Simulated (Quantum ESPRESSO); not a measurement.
## Rhodium: vibrational entropy S against temperature, fitted and tested on a withheld row

The database entry behind the starting cell differs from later determinations by our own check (an axis about 0.2 % short against later determinations), so it need not match the best structure at ambient conditions.

System: Rhodium, 1 Rh in the cell, space group Fm-3m. Cell as run: a = 2.656, b = 2.656, c = 2.656 Å, angles 60.0, 60.0, 60.0°, 1 atoms. From the study “Rhodium (Fm-3m): phonons and their coupling to the electrons”.

Method: DFT LDA, scalar-relativistic, plane waves, PseudoDojo norm-conserving pseudopotentials (Quantum ESPRESSO 7.5). Settings shared by all rows: cutoff 88 Ry, 16×16×16 k-mesh, Marzari-Vanderbilt occupations, smearing width 0.02 Ry, 4×4×4 q-mesh, acoustic sum rule “crystal”, DOS mesh 21×21×21. These are harmonic frequencies at zero temperature: anharmonic shifts and linewidths and thermal expansion are left out.

Harmonic thermodynamic functions per atom, summed over the density of states scaled to three modes an atom; melting is ignored.

The table, with one value held back:

```
temperature (K)  vibrational entropy S (J/mol-atom/K)
              0                                  0.00
             50                                  1.43
            100                                  7.86
            200                                 20.63
            300                                 29.75
            400                                 36.57
            500                                     ?
            600                                 46.42
            700                                 50.21
            800                                 53.51
            900                                 56.42
           1000                                 59.03
```

Q: What vibrational entropy S should the row at temperature = 500 K hold? Fit a suitable law to the other rows.

**Law.** At high temperature the harmonic entropy is S = 3R [ln(T/θ₀) + 1] + b/T², with kθ₀ the geometric mean of ħω, so S − 3R ln T is a straight line in 1/T² (3R = 24.943 J/(mol K), T in K). Only rows from 300 K up are used. In symbols, S − 3R ln T = c0 + c1 (10⁴/T²), with vibrational entropy S in J/mol-atom/K.

**Fit.** Least squares on 7 rows: the means are 0.0371096 for 10⁴/T² and -113.07 for S − 3R ln T; the sums about the means are Sxx = 0.00829651 and Sxy = 0.0616845. So c1 = Sxy/Sxx = 7.435 and c0 = -113.07 − c1 × 0.0371096 = -113.346.

```
temperature (K)    10⁴/T²  S − 3R ln T  computed     fit  computed − fit
            300   0.11111    -112.5217     29.75  29.752          -0.002
            400    0.0625    -112.8775     36.57  36.566           0.004
            600  0.027778    -113.1412     46.42  46.422          -0.002
            700  0.020408    -113.1962     50.21  50.212          -0.002
            800  0.015625    -113.2269     53.51  53.507           0.003
            900  0.012346    -113.2549     56.42  56.421          -0.001
           1000      0.01    -113.2729     59.03  59.031          -0.001
```

The intercept is 3R (1 − ln θ₀), so θ₀ = exp(1 − c0/3R) = 256 K, or 178 cm⁻¹.

**Prediction.** At temperature = 500 K, 10⁴/T² = 0.04, the fit gives S − 3R ln T = -113.0486, so the law predicts 41.965 J/mol-atom/K. The computed value is 41.97 J/mol-atom/K, within one unit of its last digit of the prediction. The row lies between fitted rows, so this is an interpolation.

Wall times in the study that this comes from, which may hold more runs than are used here (LDA, Rh, 1 atom, k-mesh 16×16×16, cutoff 88 Ry, q-mesh 4×4×4), on shared hosts:

| program | run | hardware | wall time |
| --- | --- | --- | --- |
| Quantum ESPRESSO's ph.x | phonons by linear response | 4 MPI ranks of Arm Neoverse V2 | 53 min |
| Quantum ESPRESSO's matdyn.x | phonon density of states, Eliashberg function | 1 thread of Arm Neoverse V2 | 36 s |

Each time is that of one step. Some steps read the files of earlier runs, which need not all be listed here.

[Host names and launcher messages were left out of these logs when they were recorded.]

[Logs are printed without paths, hosts, clocks, repeated set-up lines and the standing remarks that a program may print on its own settings, such as how far it seeks lower states.]

[Hosts, paths, dates, database ids (printed as entryN), source tags and the programs' standing remarks are cut or masked in the printed files.]
